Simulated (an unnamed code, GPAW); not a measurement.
**Cost against accuracy in the optics of KAg2Te2 (model structure)**

Settings are changed, step by step, from a base run on KAg2Te2 (model structure). The structure is a model built here, which may or may not match a known phase. It was built so: All Cu replaced by Ag and Se replaced by Te in the Fmmm structure of KCu2Se2. The cell is first relaxed with the unnamed code.

Program: GPAW 26.7.0. Level of theory: DFT, revPBE, plane-wave PAW (GPAW data sets), scalar-relativistic, RPA, optical limit. Results are calculated unless marked as measured.

This is a report of a sequence of runs, with most program output left out.

## Step 1: Set-up

The structure is orthorhombic, space group Fmmm (No. 69). Conventional cell: a = 6.100 Å, b = 6.130 Å, c = 14.720 Å, α = 90.00°, β = 90.00°, γ = 90.00°. Nearest to Te lie 4 Ag at 2.68 Å and 4 K at 3.70 to 3.72 Å. Ag has 4 Te at 2.68 Å nearest. Nearest to K lie 8 Te at 3.70 to 3.72 Å. All Cu replaced by Ag and Se replaced by Te in the Fmmm structure of KCu2Se2. Farther neighbours and most contacts between anions are not listed.

Structure file:

```cif
data_structure
_symmetry_space_group_name_H-M 'Fmmm'
_symmetry_Int_Tables_number 69
_cell_length_a 6.1002
_cell_length_b 6.1305
_cell_length_c 14.7198
_cell_angle_alpha 90.000
_cell_angle_beta 90.000
_cell_angle_gamma 90.000
_cell_volume 550.48
loop_
_atom_site_label
_atom_site_type_symbol
_atom_site_symmetry_multiplicity
_atom_site_Wyckoff_symbol
_atom_site_fract_x
_atom_site_fract_y
_atom_site_fract_z
_atom_site_occupancy
Te1 Te 8 i 0.50000 0.00000 0.35720 1
Ag1 Ag 8 f 0.75000 0.25000 0.25000 1
K1 K 4 b 0.50000 0.00000 0.00000 1
```

## Step 2: Relaxation

The structure was built or cut out here, so it is relaxed before any spectrum is computed.

This step: DFT, revPBE, plane-wave PAW, default files, scalar-relativistic, relaxation (unnamed code).

input.yaml

```yaml
crystal:
  lattice:
    - [0.0, 3.06522603, 7.35988713]
    - [3.05012107, 0.0, 7.35988713]
    - [3.05012107, 3.06522603, 0.0]
  atoms:
    - { symbol: Te, position: [0.8572, 0.8572, 0.1428] }
    - { symbol: Te, position: [0.1428, 0.1428, 0.8572] }
    - { symbol: Ag, position: [0.75, 0.75, 0.75] }
    - { symbol: Ag, position: [0.25, 0.25, 0.25] }
    - { symbol: K, position: [0.5, 0.5, 0.5] }
kpoints:
  mp_grid: { grid: [6, 6, 6] }
scf:
  occupations: { method: fermi_dirac, width: 0.05 }
hamiltonian:
  xc: revpbe
output:
  forces: true
  stress: true
relax:
  f_tol: 0.02
  max_steps: 50
  cell: {}
```

On the command line:

```sh
> dft run input.yaml --threads 1 --pin off --max-ram 4096MiB --backend cpu --events-out ev --progress --plain --runs-dir out
```

The job ended after 90 s (1 thread of Arm Neoverse V2, shared host; peak memory 0.6 GiB).

Relaxation path:

```csv
step,energy less that of the first step (eV),largest force component (eV/Å),pressure (GPa),volume (Å³)
1,0.0000,2.3613,9.99,137.62
2,-0.7666,0.0571,1.35,149.23
3,-0.8019,0.0242,0.52,154.96
4,-0.8090,0.0035,0.06,158.79
5,-0.8091,0.0005,0.00,159.36
6,-0.8091,0.0018,-0.01,159.46
7,-0.8092,0.0025,-0.01,159.46
8*,-0.8123,0.0022,-0.02,159.46
```

Relaxation steps marked * repeat the geometry before them on a plane-wave basis chosen anew for their cell, so energy and pressure can jump there.

The run keeps the 8 symmetry operations that it works with, so distortions that break them were not tested.

```csv
cell as run,before,after,change
a (Å),7.973,8.300,+4.1 %
b (Å),7.967,8.300,+4.2 %
c (Å),4.324,4.567,+5.6 %
α (°),74.33,74.03,-0.4 %
β (°),74.19,74.04,-0.2 %
γ (°),31.48,31.94,+1.4 %
volume (Å³/atom),27.52,31.89,+15.9 %
```

The atoms that moved most (Å, as changes of fractional coordinates times the final cell):

```csv
atom,dx,dy,dz,length
Te2,0.000,0.000,-0.124,0.124
Te1,0.000,0.000,0.124,0.124
```

Final coordinates:

```
Te Ag K
1.0
     0.00000    3.22868    7.64604
     3.22961    0.00000    7.64604
     3.22961    3.22868    0.00000
Te Ag K
2 2 1
Direct
  0.86532 0.86532 0.13468
  0.13468 0.13468 0.86532
  0.75000 0.75000 0.75000
  0.25000 0.25000 0.25000
  0.50000 0.50000 0.50000
```

The relaxation ends with a largest force component of 0.0022 eV/Å and a pressure of -0.02 GPa.

## Step 3: Ground state

First the ground state: is it a metal or has it a gap?

This step: DFT, revPBE, plane-wave PAW (GPAW data sets), scalar-relativistic, ground state (GPAW 26.7.0).

gs.py

```python
from ase import Atoms
from ase.dft.bandgap import bandgap
from gpaw import GPAW, PW, FermiDirac

atoms = Atoms(['Te', 'Te', 'Ag', 'Ag', 'K'],
              cell=[[0.00000000, 3.22867535, 7.64603772],
                    [3.22961075, 0.00000000, 7.64603772],
                    [3.22961075, 3.22867535, 0.00000000]],
              scaled_positions=[[0.86532184, 0.86532184, 0.13467816],
                                [0.13467816, 0.13467816, 0.86532184],
                                [0.75000000, 0.75000000, 0.75000000],
                                [0.25000000, 0.25000000, 0.25000000],
                                [0.50000000, 0.50000000, 0.50000000]],
              pbc=[True, True, True])
atoms.calc = GPAW(mode=PW(500), xc='revPBE', kpts={'size': (5, 5, 5), 'gamma': True},
                  occupations=FermiDirac(0.05), maxiter=150, txt='gs.txt')
print('energy (eV)', atoms.get_potential_energy())
print('Fermi level (eV)', atoms.calc.get_fermi_level())
print('valence electrons', atoms.calc.get_number_of_electrons())
print('gap (eV)', bandgap(atoms.calc, output=None)[0])
print('direct gap (eV)', bandgap(atoms.calc, direct=True, output=None)[0])
atoms.calc.write('gs.gpw')
```

On the command line:

```sh
> OMP_NUM_THREADS=1 python gs.py
```

This step gave:

```
energy       : -13.91 eV
Fermi energy : 3.934 eV
electrons    : 55
```

There are states at the Fermi level within the smearing, so the occupations stay smeared and the carriers get a Drude term.

## Step 4: Bands for the response

At the fixed density, many empty bands are solved on the mesh of the response, since the spectrum sums over them.

This step: DFT, revPBE, plane-wave PAW (GPAW data sets), scalar-relativistic, bands at fixed density (GPAW 26.7.0).

nscf.py

```python
from ase.dft.bandgap import bandgap
from gpaw import GPAW, FermiDirac

calc = GPAW('gs.gpw').fixed_density(kpts={'size': (8, 8, 8), 'gamma': True}, nbands=58, convergence={'bands': 52},
                                    occupations=FermiDirac(0.05), txt='nscf.txt')
print('gap (eV)', bandgap(calc, output=None)[0])
print('direct gap (eV)', bandgap(calc, direct=True, output=None)[0])
calc.write('full.gpw', mode='all')
```

On the command line:

```sh
> OMP_NUM_THREADS=1 python nscf.py
```

## Step 5: Dielectric function, RPA

Transitions between filled and empty bands, summed over the zone, give the optical response, so mesh, band count and broadening shape it.

The induced potential is part of this response.

This step: DFT, revPBE, plane-wave PAW (GPAW data sets), scalar-relativistic, RPA, optical limit (GPAW 26.7.0).

df.py

```python
from gpaw.response.df import DielectricFunction

df = DielectricFunction('full.gpw', frequencies={'type': 'nonlinear', 'domega0': 0.03, 'omega2': 8},
                        ecut=50,
                        eta=0.1,
                        nbands=52,
                        rate=0.03,
                        txt='df.txt')
for direction in ['x', 'y', 'z']:
    df.get_dielectric_function(xc='RPA', direction=direction, filename=f'df_{direction}.csv')
```

On the command line:

```sh
> OMP_NUM_THREADS=1 python df.py
```

The Im ε has structure finer than the step of the table below, so its rows give means over 0.5 eV, whole bins alone (the curve runs from 0.305 to 10.5 eV). Peaks (eV: height): E ∥ x or y 4.38: 7.26, 5.22: 7.82; E ∥ z 0.43: 34.3, 4.42: 5.85.

Sum at mesh points, not converged in k. Table of Im ε by photon energy; means over each step:

```csv
photon energy (eV),E ∥ x or y,E ∥ z
1.0,2.27,7.74
1.5,0.572,1.50
2.0,0.414,0.638
2.5,1.37,1.38
3.0,2.63,3.99
3.5,4.14,4.57
4.0,4.81,3.56
4.5,6.39,4.93
5.0,6.54,3.91
5.5,6.56,3.51
6.0,5.02,4.17
6.5,3.71,3.25
7.0,3.05,3.08
7.5,3.08,3.01
8.0,2.71,2.90
8.5,2.21,2.56
9.0,1.62,2.15
9.5,1.27,2.20
10.0,1.32,1.76
```

## Step 6: Local-field cutoff, 15 eV

Local fields come from the short-wavelength part of the response; the cutoff sets how many plane waves describe it.

df.py

```python
from gpaw.response.df import DielectricFunction

df = DielectricFunction('full.gpw', frequencies={'type': 'nonlinear', 'domega0': 0.03, 'omega2': 8},
                        ecut=15,
                        eta=0.1,
                        nbands=52,
                        rate=0.03,
                        txt='df.txt')
for direction in ['z']:
    df.get_dielectric_function(xc='RPA', direction=direction, filename=f'df_{direction}.csv')
```

On the command line:

```sh
> OMP_NUM_THREADS=1 python df.py
```

The local-field cutoff is low, so local fields may not be converged.

The runs together. Table of Im ε by photon energy; read off at these points:

```csv
photon energy (eV),base run,"local-field cutoff, 15 eV"
0.429,34.3,34.8
0.500,31.2,31.4
0.750,13.4,13.4
1.000,7.81,7.57
1.250,2.90,2.76
1.500,1.34,1.28
1.750,0.891,0.856
2.000,0.556,0.547
2.250,0.632,0.658
2.500,1.10,1.18
2.750,3.29,3.55
3.000,3.98,4.23
3.250,4.60,4.76
3.500,4.97,5.16
3.750,3.45,3.47
4.000,3.27,3.35
4.250,4.87,5.01
4.425,5.85,5.94
4.500,5.54,5.57
4.750,3.70,3.75
5.000,4.03,4.14
5.250,3.42,3.52
5.500,3.59,3.71
5.750,3.92,4.03
6.000,4.57,4.49
6.250,3.55,3.58
6.500,3.15,3.16
6.750,3.08,3.16
7.000,3.06,3.16
7.250,3.16,3.32
7.500,2.89,3.05
7.750,2.96,3.17
8.000,2.95,3.11
8.250,2.77,2.81
8.500,2.51,2.45
8.750,2.34,2.34
9.000,2.13,2.14
9.250,2.14,2.17
9.500,2.29,2.34
9.750,1.97,1.99
10.000,1.83,1.83
10.250,1.48,1.50
10.500,1.47,1.51
```

## Step 7: Carrier damping, 0.01 eV

The Drude term's damping is changed.

df.py

```python
from gpaw.response.df import DielectricFunction

df = DielectricFunction('full.gpw', frequencies={'type': 'nonlinear', 'domega0': 0.03, 'omega2': 8},
                        ecut=50,
                        eta=0.1,
                        nbands=52,
                        rate=0.01,
                        txt='df.txt')
for direction in ['x']:
    df.get_dielectric_function(xc='RPA', direction=direction, filename=f'df_{direction}.csv')
```

On the command line:

```sh
> OMP_NUM_THREADS=1 python df.py
```

This step gave:

```
centre of weight of the strongest loss peak in the window : 1.381 eV
```

The Im ε has structure finer than the step of the table below, so its rows give means over 0.25 eV, whole bins alone (the curve runs from 0.305 to 10.5 eV). Peaks (eV: height): base run 4.380: 7.26, 5.221: 7.82; carrier damping, 0.01 eV 4.380: 7.26, 5.221: 7.82.

The runs together. The Im ε by photon energy; means over each step:

```csv
photon energy (eV),base run,"carrier damping, 0.01 eV"
0.50,17.8,15.5
0.75,5.83,5.20
1.00,1.94,1.68
1.25,0.971,0.840
1.50,0.535,0.459
1.75,0.404,0.357
2.00,0.378,0.347
2.25,0.605,0.582
2.50,1.29,1.27
2.75,2.28,2.26
3.00,2.44,2.43
3.25,3.57,3.56
3.50,4.40,4.39
3.75,3.93,3.93
4.00,4.86,4.85
4.25,6.21,6.21
4.50,6.52,6.52
4.75,5.74,5.74
5.00,6.37,6.37
5.25,7.50,7.49
5.50,6.51,6.51
5.75,5.82,5.82
6.00,5.03,5.03
6.25,4.18,4.18
6.50,3.65,3.65
6.75,3.31,3.31
7.00,2.98,2.98
7.25,2.99,2.99
7.50,3.09,3.09
7.75,3.06,3.06
8.00,2.62,2.62
8.25,2.57,2.57
8.50,2.16,2.16
8.75,1.92,1.92
9.00,1.60,1.60
9.25,1.39,1.39
9.50,1.24,1.24
9.75,1.28,1.28
10.00,1.35,1.35
10.25,1.24,1.24
```

## Step 8: Fewer bands

Transitions reach only as high as the empty bands summed, and the bands left out also lower the static response.

df.py: that of step 7 with these lines changed.

```diff
@@ -5,4 +5,4 @@
                         eta=0.1,
-                        nbands=52,
-                        rate=0.01,
+                        nbands=36,
+                        rate=0.03,
                         txt='df.txt')
```

On the command line:

```sh
> OMP_NUM_THREADS=1 python df.py
```

The run was cut off at its time limit.

## Step 9: Summary of results

**Reading.** The carriers' damping of 0.03 eV is typed, not computed; it shapes the response at the lowest energies. Spin-orbit coupling is left out although heavy atoms are present. The curves end at 11 eV, about where the summed bands run out. The cell grew by 16 % in the relaxation, which can come from the guessed start or, where layers or molecules are weakly bound, from the missing dispersion term; a larger cell lowers ε. In this version of GPAW the matrix elements of the optical limit are incomplete, which can lower ε − 1 by up to a tenth where first-row anions or d states rule, and shift it by more in d metals. GPAW's carrier term has the form −ωp²/(ω + i·rate)², which damps like twice the rate and fails at low energy, so the curves leave the lowest energies out. In the base run the sum runs over mesh points 0.18 Å⁻¹ apart with no interpolation, so peaks are partly noise of the mesh, and the Drude plasma energy, a sum over the Fermi surface, isn't converged. Besides steps told in other documents, this task had 1 step that ran out of time; those not told in a step above aren't shown.

[Machine, clock and banner lines and Python warnings are left out of the logs.]

[Logs are printed without paths, hosts, clocks, repeated set-up lines and the standing remarks that a program may print on its own settings, such as how far it seeks lower states.]

[Hosts, paths, dates, database ids (printed as entryN), source tags and the programs' standing remarks are cut or masked in the printed files.]
